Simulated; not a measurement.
# SrZrO3 (P4mm): band gap by G0W0 on LDA

How far does one-shot GW move the LDA gap of SrZrO3 (P4mm)?

Method: LDA, then G0W0 on it, plane waves, PAW.

## 1. The starting structure

It takes space group P4mm (No. 99, tetragonal). The conventional cell has a = 4.177 Å, b = 4.177 Å, c = 4.275 Å, α = 90.00°, β = 90.00°, γ = 90.00°. Nearest to Sr lie 12 O at 2.68 to 3.34 Å. Nearest to Zr lie 6 O at 2.03 to 2.25 Å. O has 2 Zr at 2.03 to 2.25 Å and 4 Sr at 2.97 Å nearest. O has 2 Zr at 2.10 Å and 4 Sr at 2.68 to 3.34 Å nearest. Farther neighbours and most contacts between anions are not listed.

Coordinates:

```cif
data_structure
_symmetry_space_group_name_H-M 'P4mm'
_symmetry_Int_Tables_number 99
_cell_length_a 4.1769
_cell_length_b 4.1769
_cell_length_c 4.2750
_cell_angle_alpha 90.000
_cell_angle_beta 90.000
_cell_angle_gamma 90.000
_cell_volume 74.58
loop_
_atom_site_label
_atom_site_type_symbol
_atom_site_symmetry_multiplicity
_atom_site_Wyckoff_symbol
_atom_site_fract_x
_atom_site_fract_y
_atom_site_fract_z
_atom_site_occupancy
Sr1 Sr 1 b 0.50000 0.50000 0.55898 1
Zr1 Zr 1 a 0.00000 0.00000 0.00460 1
O1 O 1 a 0.00000 0.00000 0.47900 1
O2 O 2 c 0.50000 0.00000 0.95071 1
```

The cell and positions are those that the Materials Project relaxed with its own functionals (PBE, PBE+U or r2SCAN), kept fixed.

The logs state that the PAW files were generated under PBE.

## 2. Bands along the symmetry lines

Levels along a band path and on the mesh show where this functional puts the band edges.

This step: DFT, LDA, plane waves, PAW; PAW set soft_1.

The input, input.yaml:

```yaml
crystal:
  lattice:
    - [4.176861, 0.0, 0.0]
    - [0.0, 4.176861, 0.0]
    - [0.0, 0.0, 4.274988]
  atoms:
    - { symbol: Sr, position: [0.5, 0.5, 0.558984] }
    - { symbol: Zr, position: [0.0, 0.0, 0.004599] }
    - { symbol: O, position: [0.0, 0.0, 0.479002] }
    - { symbol: O, position: [0.5, 0.0, 0.950708] }
    - { symbol: O, position: [0.0, 0.5, 0.950708] }
kpoints:
  mp_grid: { grid: [6, 6, 6] }
  band_path:
    path:
      - [[0.0, 0.0, 0.0], [0.0, 0.5, 0.0], [0.5, 0.5, 0.0], [0.0, 0.0, 0.0], [0.0, 0.0, 0.5], [0.0, 0.5, 0.5], [0.5, 0.5, 0.5], [0.0, 0.0, 0.5]]
      - [[0.0, 0.5, 0.0], [0.0, 0.5, 0.5]]
      - [[0.5, 0.5, 0.0], [0.5, 0.5, 0.5]]
    npoints: 10
hamiltonian:
  xc: lda
  pseudopotentials: { kind: paw, paw: { folder: soft_1 }, xc_functional: pbe }
scf:
  occupations: { method: fermi_dirac, width: 0.02 }
  n_extra_bands: 5
output:
  eigenvalues: true
  write_density: true
  write_potential: true
  elf: true
  volumetric_format: npy
```

On the command line:

```
$ dft run input.yaml --threads 3 --pin off --max-ram 92160MiB --backend cuda --events-out ev --progress --plain --runs-dir out --devices 1 --max-vram 13GiB
```

Numbers of over 12 decimals in the logs are rounded to 6 here.

What it wrote:

```text
scf.n_extra_bands = 5 over 20 filled bands (N_el = 40.0): the run solves 25 bands
GPUs: using 1 of 1 available (devices: 1).
Engine: dft, x86_64-unknown-linux-gnu
Pseudopotentials: kind: paw
Pseudopotential: Sr, paw, valence charge 10, recommended cutoff 420 eV (normal), soft_1/Sr.paw
Pseudopotential: Zr, paw, valence charge 12, recommended cutoff 420 eV (normal), soft_1/Zr.paw
Pseudopotential: O, paw, valence charge 6, recommended cutoff 420 eV (normal), soft_1/O.paw
Functional definition: SPW92
  exchange = slater_x
  correlation = pw_c
device memory: the entry about to start is reckoned to put 1.7 GiB on a device that reports 35.5 GiB free (of which the cap on the GPU budget leaves the run 13.0 GiB)
GPU FFT provider: cuFFT
GPU libraries: cuBLAS 13.8.2, cuFFT 12.4.0, cuSOLVER 12.3.4
Crystal: 5 atoms, lattice volume = 74.582 Å³
Basis set: ecut = 420 eV, 1407 PW (Γ)
Bands: 25, of which v1, the nominal top of the filled ones, is band 20 counted from 1 (19 counted from 0)
Symmetry: 8 space group operations
Space group: P4mm (ITA 99), of the structure as read, at distance tolerance 4.2e-5 Å
k-points: 40 of 216 (time reversal used)
Non-local potential: Sr, projectors of the file, l = 0: 3, l = 1: 2, l = 2: 2
Non-local potential: Zr, projectors of the file, l = 0: 3, l = 1: 2, l = 2: 2, l = 3: 1
Non-local potential: O, projectors of the file, l = 0: 2, l = 1: 2, l = 2: 1
PAW form: soft (Blöchl's): semilocal exchange-correlation on the pseudo side does not see the compensation charge
PAW frozen core: Sr, regenerated for the run's functional, and the local potential with it (the file was generated under x = pbe(κ = 0.804, μ = 0.219515), c = pbe(β = 0.066725))
PAW frozen core: Zr, regenerated for the run's functional, and the local potential with it (the file was generated under x = pbe(κ = 0.804, μ = 0.219515), c = pbe(β = 0.066725))
PAW frozen core: O, regenerated for the run's functional, and the local potential with it (the file was generated under x = pbe(κ = 0.804, μ = 0.219515), c = pbe(β = 0.066725))
PAW one-centre angular grid: Sr, 110 points (default); XC on 64 Gauss nodes
PAW one-centre angular grid: Zr, 590 points (default); XC on 64 Gauss nodes
PAW one-centre angular grid: O, 110 points (default); XC on 64 Gauss nodes
Initial density: superposition of atomic densities (chi_scale 0.1, normalization cell, long waves kept (reshape's long-wave potential 0.00 eV rms))
Initial wavefunctions: pseudopotential atomic-orbital guess
GPU buffer pool allocated for 27000 grid points (all kernels)
GPU transforms: local potential and band sums: pruned to the plane-wave sphere, on 27×27×30
Functional: x = slater, c = lda
SCF iter   1: F=—  HF=-9197.164117 eV  |F-HF|=—  |Δ(HF+E_count)|=         —  Δρ=5.82e-2  dr2=1.91e0  ethr=3.10e-3  ⟨swp⟩=9.4  Hψ=6183  notcnv=0
preconditioner: auto → Resta (q_TF=auto, 2.459 Å⁻¹)  ε∞=4.4  [insulator: Δε(μ)=2.618 eV  Ē_g=12.849 eV  σ=0.020 eV  W_gap=1.00  n_scr=18 (ndim 8)  ℏωp=23.6 eV  f_vac=0.000  D(μ)=0.00/eV (n_scr^D=0)  ε∞_Penn≈4.4]
SCF iter   2: F=—  HF=-9196.810090 eV  |F-HF|=—  |Δ(HF+E_count)|=   3.54e-1  Δρ=2.54e-2  dr2=5.49e-1  ethr=3.10e-3  ⟨swp⟩=2.9  Hψ=2040  notcnv=0  defer=40
SCF iter   3: F=—  HF=-9196.725902 eV  |F-HF|=—  |Δ(HF+E_count)|=   8.42e-2  Δρ=1.40e-2  dr2=1.34e-1  ethr=1.37e-3  ⟨swp⟩=2.6  Hψ=1694  notcnv=0  defer=40
SCF iter   4: F=—  HF=-9196.700215 eV  |F-HF|=—  |Δ(HF+E_count)|=   2.57e-2  Δρ=3.29e-3  dr2=6.20e-3  ethr=3.34e-4  ⟨swp⟩=2.8  Hψ=1942  notcnv=0  defer=40
SCF iter   5: F=—  HF=-9196.702035 eV  |F-HF|=—  |Δ(HF+E_count)|=   1.82e-3  Δρ=3.64e-3  dr2=8.03e-3  ethr=1.55e-5  ⟨swp⟩=2.2  Hψ=1979  notcnv=0  defer=40
SCF iter   6: F=—  HF=-9196.700391 eV  |F-HF|=—  |Δ(HF+E_count)|=   1.64e-3  Δρ=3.00e-4  dr2=5.96e-5  ethr=1.55e-5  ⟨swp⟩=2.0  Hψ=1626  notcnv=0  defer=40
SCF iter   7: F=—  HF=-9196.700465 eV  |F-HF|=—  |Δ(HF+E_count)|=   7.39e-5  Δρ=5.13e-5  dr2=2.80e-6  ethr=1.49e-7  ⟨swp⟩=2.4  Hψ=1800  notcnv=0  defer=40
SCF iter   8: F=—  HF=-9196.700465 eV  |F-HF|=—  |Δ(HF+E_count)|=   1.12e-8  Δρ=1.20e-5  dr2=1.40e-7  ethr=7.00e-9  ⟨swp⟩=2.4  Hψ=1659  notcnv=0  defer=40
SCF iter   9: F=-9196.700465 eV  HF=-9196.700465 eV  |F-HF|=3.22e-9  |Δ(HF+E_count)|=   5.17e-9  Δρ=2.73e-6  dr2=6.57e-9  ethr=2.50e-10  ⟨swp⟩=9.8  Hψ=3250  notcnv=0
SCF 1 converged in 9 iterations: F = -9196.700465 eV  dr2 = 6.57e-9
  greatest PAW one-centre occupation: 0.994 electrons in one spin orbital (limit 2), on the Zr atom at site 1 (counted from 0), in its partial waves of l = 0
device memory: the entry about to start is reckoned to put 2.2 GiB on a device that reports 35.5 GiB free (of which the cap on the GPU budget leaves the run 13.0 GiB)
NSCF: frozen V_eff on 93 k-points, pencils in batches of 32, up to order 112
SCF converged after 9 iterations
Free energy (F): -9196.700465 eV
Harris-Foulkes:  -9196.700465 eV  (|F-HF|=3.22e-9)
Internal energy: -9196.700465 eV  (E = F + TS)
E sigma→0 (E₀):  -9196.700465 eV
Fermi energy:    9.613900 eV
--- Per-component energies (eV) ---
  E_band       = -208.043808
  E_kinetic    = 1049.315657
  E_local      = -2375.529353  (includes V_loc(G=0)·N_el)
  E_nonlocal   = 475.103134
  E_hartree    = 763.637604
  E_xc         = -539.516335
  E_vxc        = -611.116688  (∫ρ·V_xc dr)
  E_paw        = -5904.916581  (= ΣΔE_a)
  E_vpaw       = -273.092558  (= ΣTr[D̂ρ^β])
  E_aug_tail   = 0.002312  (compensation charges beyond the density's cutoff)
  E_ewald      = -2665.752204
  E_core_change = 0.955299  (= ΣΔE_core)
  E_smearing   = -0.000000  (= −TS)
  E_closure    = 0.000000  (closes the sum)
  Σ components = -9196.700465   (vs F -9196.700465, Δ=0.00e0)
--- Band table (eV; the first three rows and the last of 40) ---
  k-point 0: bands = [... 16 lower, 6.9692, 7.4430, 7.4430, 7.6127, 11.2035, 11.7890, 11.7890, 12.0404, ... 1 higher]
  k-point 1: bands = [... 16 lower, 6.7405, 6.9713, 7.5053, 7.5053, 11.2761, 12.2318, 12.2318, 12.5593, ... 1 higher]
  k-point 2: bands = [... 16 lower, 6.4291, 6.4429, 7.5501, 7.5501, 11.4365, 13.1670, 13.1670, 13.7480, ... 1 higher]
  k-point 39: bands = [... 16 lower, 4.8691, 7.8388, 7.9694, 7.9694, 14.0866, 14.0866, 14.2663, 14.2988, ... 1 higher]
```

It took 9.6 s on 1 × NVIDIA H100 80GB HBM3 (shared by 6 runs) with 3 threads of AMD EPYC 7R13 (Zen 3), shared host; peak memory 0.94 GiB; 6.8 s of CPU time.

Numbers from this step:

```
filled bands         : 20
gap                  : 3.223 eV
valence top at       : R
conduction bottom at : Γ
least direct gap     : 3.591 eV
```

Over mesh and path the gap is 3.223 eV, from k = (0.000, 0.500, 0.500) to k = Γ. The least direct gap found is 3.591 eV, at k = Γ.

Electronic bands along the path, in eV, zero at the top of the highest nominally filled band:

```csv
point,band 17,band 18,band 19,band 20,band 21,band 22,band 23,band 24
Γ,-1.01,-0.54,-0.54,-0.37,3.22,3.81,3.81,4.06
halfway,-1.29,-1.21,-0.69,-0.42,3.82,4.29,4.41,5.12
X,-1.73,-1.40,-0.74,-0.48,4.05,5.11,5.39,6.37
halfway,-1.47,-1.17,-0.63,-0.59,4.56,5.36,5.88,6.35
M,-1.26,-1.26,-0.75,-0.19,5.49,5.49,6.47,6.55
halfway,-1.38,-1.10,-0.74,-0.50,4.37,4.51,4.96,5.87
Γ,-1.01,-0.54,-0.54,-0.37,3.22,3.81,3.81,4.06
halfway,-1.41,-1.41,-0.45,-0.45,3.37,4.71,4.71,5.13
Z,-1.67,-1.65,-0.42,-0.42,3.55,5.72,5.72,6.45
halfway,-1.60,-1.30,-0.62,-0.46,4.55,5.74,5.74,6.46
R,-1.43,-1.35,-0.72,0.00,5.53,5.75,6.13,6.21
halfway,-2.06,-0.64,-0.49,-0.01,5.76,5.84,6.18,6.30
A,-3.11,-0.14,-0.01,-0.01,6.11,6.11,6.29,6.32
halfway,-2.06,-0.85,-0.56,-0.42,5.07,5.81,5.90,6.48
Z,-1.67,-1.65,-0.42,-0.42,3.55,5.72,5.72,6.45
jump to X,-1.73,-1.40,-0.74,-0.48,4.05,5.11,5.39,6.37
halfway,-1.62,-1.24,-0.73,-0.46,4.88,5.45,5.47,6.42
R,-1.43,-1.35,-0.72,0.00,5.53,5.75,6.13,6.21
jump to M,-1.26,-1.26,-0.75,-0.19,5.49,5.49,6.47,6.55
halfway,-2.19,-0.50,-0.50,-0.17,5.78,5.78,6.48,6.49
A,-3.11,-0.14,-0.01,-0.01,6.11,6.11,6.29,6.32
```

Valence density in the ac plane at fractional y = 0.000, with atoms of Zr and O within 0.2 Å of it. It is the smooth field of the valence electrons, not physical close to the nuclei.

Ten even steps from '_' (0.0 e/Å³) to '@' (8.0 e/Å³), each cell a mean:
```
++==::....--%%@@**::__..--++
----..____..++**--..____..--
..__________......________..
____________________________
..________________________..
==--____________________..--
@@++..__________________::**
%%++..__________________::**
==::____________________..--
....______________________..
..________________________..
--::____________________..::
++==::____..::::..____..--==
==++--..__::++##==..__..==++
```
Columns run along a (4.2 Å), rows up along c (4.3 Å). Atoms in or near the plane, at fractional coordinates: Zr at (0.00, 0.00), O at (0.00, 0.48), O at (0.50, 0.95).

ELF in the ac plane at fractional y = 0.000, with atoms of Zr and O within 0.2 Å of it. It is the smooth field of the valence electrons, not physical close to the nuclei.

Ten even steps from '_' (0.01) to '@' (0.80), each cell a mean:
```
++%%%%--**@@**==%%@@==++@@##
@@@@**::**@@%%##@@@@--::%%@@
**++....==%%@@@@@@%%::..--++
--::..__::==##%%**==....::--
%%%%++::__..----::....--##%%
@@@@@@**..__________--##@@@@
++%%@@%%--________..++%%@@##
++%%@@%%==..______..**@@@@##
@@@@@@##::________..==##@@@@
##**++--..__....____..--****
==--::....::==++==..__..::--
%%%%++..::**%%%%%%++..::**%%
**%%%%--==%%@@@@@@%%::++@@%%
::**@@==++@@%%##@@@@--**@@++
```
Columns run along a (4.2 Å), rows up along c (4.3 Å). Atoms in or near the plane, at fractional coordinates: Zr at (0.00, 0.00), O at (0.00, 0.48), O at (0.50, 0.95).

[end of part 1 of 2]

[Paths, hosts, dates, memory and timing lines, banners, echoed tables and standing remarks are left out of the program output.]

[Logs are printed without paths, hosts, clocks, repeated set-up lines and the standing remarks that a program may print on its own settings, such as how far it seeks lower states.]

[Runs of the session that timed out or met a known fault of the program may be left out.]

[Cells called generated may have been cut or substituted from an entry of the Crystallography Open Database or the Materials Project.]

[Hosts, paths, dates, database ids (printed as entryN), source tags and the programs' standing remarks are cut or masked in the printed files.]

[Where an RPA ε∞ is given, it is that of the G0W0 mesh and is not shown converged in it. Names of k-points follow the symmetry that the program found, which can be lower than the space group named. Band edges on a path are those of the sampled points; other points can move an edge, and change direct to indirect where valleys lie close.]

[Hybrid gaps are those of their k-mesh and are not shown converged in it.]
